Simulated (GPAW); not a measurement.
# Energy-loss spectra of GaN at finite momentum

Wanted: the plasmon energy of GaN and how it moves with q. The cell comes from an older database entry, whose edges can differ from later determinations, mostly by under a per cent.

Calculated with GPAW 26.7.0; DFT, LDA, plane-wave PAW (GPAW data sets), scalar-relativistic, RPA, finite momentum transfer.

The database entry behind the starting cell differs from later determinations by our own check (about 0.3 % short, ideal inner coordinate), so it need not match the best structure at ambient conditions.

## (1) Set-up

Symmetry: P6_3mc, No. 186, hexagonal system. Conventional cell: a = 3.180 Å, b = 3.180 Å, c = 5.166 Å, α = 90.00°, β = 90.00°, γ = 120.00°. Nearest to Ga lie 4 N at 1.94 to 1.95 Å. Nearest to N lie 4 Ga at 1.94 to 1.95 Å. Farther neighbours and most contacts between anions are not listed.

Coordinates:

```xyz
4
Lattice="3.1800 0.0000 0.0000 -1.5900 2.7540 0.0000 0.0000 0.0000 5.1660" Properties=species:S:1:pos:R:3 pbc="T T T"
Ga    1.5900    0.9180    2.5830
Ga    0.0000    1.8360    0.0000
N     1.5900    0.9180    4.5203
N     0.0000    1.8360    1.9373
```

## (2) Bands for the response

At the fixed density, many empty bands are solved on the mesh of the response, since the spectrum sums over them.

This step: DFT, LDA, plane-wave PAW (GPAW data sets), scalar-relativistic, bands at fixed density (GPAW 26.7.0).

nscf.py

```python
from ase.dft.bandgap import bandgap
from gpaw import GPAW, FermiDirac

calc = GPAW('gs.gpw').fixed_density(kpts={'size': (12, 12, 6), 'gamma': True}, nbands=49, convergence={'bands': 43},
                                    occupations=FermiDirac(0.001), txt='nscf.txt')
print('gap (eV)', bandgap(calc, output=None)[0])
print('direct gap (eV)', bandgap(calc, direct=True, output=None)[0])
print('top band over the Fermi level (eV)', min(calc.get_eigenvalues(kpt=k)[42] for k in range(len(calc.get_ibz_k_points()))) - calc.get_fermi_level())
calc.write('full.gpw', mode='all')
```

The run is started by

```console
OMP_NUM_THREADS=1 python nscf.py
```

Numbers of over 12 decimals in the logs are rounded to 6 here.

The log of the run:

```text
Diagonalizing LCAO Hamiltonian
Converting LCAO to pw mode
convergence criteria:
- Maximum integral of absolute [eigenst]ate change: 4e-08 eV^2 / valence electron
maximum number of iterations: 150

SCF iterations
|iter     |      energy | eigst |  dens |
|iter:   1||             | +3.73 |       |
|iter:   2||             | +2.36 |       |
|iter:   3||             | +1.16 |       |
[...]
|iter:   9||             | -5.94 |       |
|iter:  10||             | -6.99 |       |
|iter:  11||             | -7.66c|       |
SCF steps: 11
  __  _  _
 | _ |_)|_||  |
 |__||  | ||/\| - 26.7.0

Versions:
  Python: 3.12.14
  ASE:    3.29.0
  Numpy:  2.5.5
  Scipy:  1.18.1
  Libxc:  7.0.0

Input parameters:
  mode=PW(ecut=500.0),
  convergence={'bands': 43},
  gpts=array([18, 18, 27]),
  kpts=MonkhorstPack(size=(12, 12, 6), gamma=True),
  maxiter=150,
  nbands=49,
  occupations=Occupations(name='fermi-dirac', width=0.001, fixmagmom=False),
  parallel={},
  xc=XC(name='LDA')

--- standard output ---
gap (eV) 1.969500
direct gap (eV) 1.969500
top band over the Fermi level (eV) 36.487122
```

Run time: 1.7 min. Hardware: 1 thread of Arm Neoverse V2, shared host; peak memory 0.26 GiB.

Numbers from this step:

- gap on the k-mesh: 1.969 eV
- direct gap on the mesh: 1.969 eV

## (3) Loss at finite momentum

At finite momentum transfer the loss function −Im 1/ε shows plasmons and single-particle transitions.

This step: DFT, LDA, plane-wave PAW (GPAW data sets), scalar-relativistic, RPA, finite momentum transfer (GPAW 26.7.0).

eels.py

```python
import numpy as np
from gpaw.response.df import DielectricFunction

df = DielectricFunction('full.gpw', frequencies={'type': 'nonlinear', 'domega0': 0.03, 'omega2': 8},
                        ecut=50,
                        eta=0.15,
                        nbands=43,
                        txt='df.txt')
for i, q_c in enumerate([[0.0833333333, 0.0000000000, 0.0000000000], [0.1666666667, 0.0000000000, 0.0000000000], [0.2500000000, 0.0000000000, 0.0000000000], [0.3333333333, 0.0000000000, 0.0000000000], [0.4166666667, 0.0000000000, 0.0000000000]]):
    df.get_eels_spectrum(xc='RPA', q_c=np.array(q_c), filename=f'eels_{i}.csv')
```

The run is started by

```console
OMP_NUM_THREADS=1 python eels.py
```

The log of the run:

```text
Using integrator: PointIntegrator
NonLinearFrequencyDescriptor(from 0.000 to 55.235 eV, 478 points)
Nonperiodic BCs:  [False False False]
Using integrator: PointIntegrator
NonLinearFrequencyDescriptor(from 0.000 to 55.235 eV, 478 points)
Nonperiodic BCs:  [False False False]

Calculating chi0 body with:
    Ground state adapter containing:
    Number of spins: 1
    Number of kpoints: 864
    Number of irreducible kpoints: 100
    Number of completely occupied states: 8
    Number of partially occupied states: 8

    Linear response parametrization:
    q_c: [0.0833333333, 0.0, 0.0]
    Number of frequency points: 478
    Planewave cutoff: 50.0
    Number of bands: 43
    Number of planewaves: 35
    Broadening (eta): 0.15

Integrating chi0 body.

Symmetries of q_c:
    Direct symmetries (Uq -> q): 2
    Indirect symmetries (TUq -> q): 0
In total 2 allowed symmetries.

468 groups of equivalent kpoints. 45.833333% reduction.

Integral kind: spectral function
```

Wall time 1.9 min (1 thread); peak memory 0.23 GiB.

Numbers from this step:

| Item | Value |
| --- | --- |
| centre of weight of the strongest loss peak in the window | 21.41 eV |

The loss function −Im 1/ε(q,E) has structure finer than the step of the table below, so its rows give means over 2.5 eV, whole bins alone (the curve runs from 0 to 36 eV). Peaks (eV: height): q = 0.19 Å⁻¹ 21.62: 2.96; q = 0.38 Å⁻¹ 22.30: 2.54; q = 0.57 Å⁻¹ 22.72: 2.22; q = 0.76 Å⁻¹ 23.15: 1.76; q = 0.95 Å⁻¹ 22.16: 1.45, 26.95: 1.36.

The momentum lies along (0.87, 0.50, 0.00); shown as far as the bands summed reach, 36 eV. Table of loss function −Im 1/ε(q,E) by energy loss; means over each step:

```csv
energy loss (eV),q = 0.19 Å⁻¹,q = 0.38 Å⁻¹,q = 0.57 Å⁻¹,q = 0.76 Å⁻¹,q = 0.95 Å⁻¹
2.5,0.0178,0.0100,0.00419,0.00242,0.00184
5.0,0.0496,0.0435,0.0360,0.0260,0.0179
7.5,0.127,0.121,0.109,0.0963,0.0847
10.0,0.212,0.197,0.172,0.153,0.141
12.5,0.229,0.234,0.242,0.247,0.247
15.0,0.411,0.434,0.455,0.468,0.463
17.5,0.916,0.900,0.884,0.821,0.727
20.0,2.24,1.92,1.53,1.19,0.917
22.5,2.45,2.34,2.04,1.65,1.28
25.0,1.11,1.19,1.30,1.30,1.14
27.5,0.740,0.807,0.934,1.09,1.22
30.0,0.339,0.391,0.489,0.609,0.748
32.5,0.394,0.419,0.468,0.538,0.622
```

## (4) Outcome

* centre of weight of the strongest loss peak in the window (loss at finite momentum, q = 0.19 per Å): 21.4 eV

What this shows: At q = 0.19 Å⁻¹ the loss function has distinct maxima near 21.6 eV and 26.2 eV. Loss at finite momentum: the centre of weight of the main loss peak, taken over the points above half height, moves from 21.4 eV at q = 0.19 Å⁻¹ to 23.1 eV at 0.76 Å⁻¹. Heights and fine structure depend on the k-mesh and the broadening typed. The window ends at 36 eV, and stronger loss can lie above it. Excitons are missing, and the LDA gap shifts the onset of loss.

[Machine, clock and banner lines and Python warnings are left out of the logs.]

[Logs are printed without paths, hosts, clocks, repeated set-up lines and the standing remarks that a program may print on its own settings, such as how far it seeks lower states.]

[Hosts, paths, dates, database ids (printed as entryN), source tags and the programs' standing remarks are cut or masked in the printed files.]
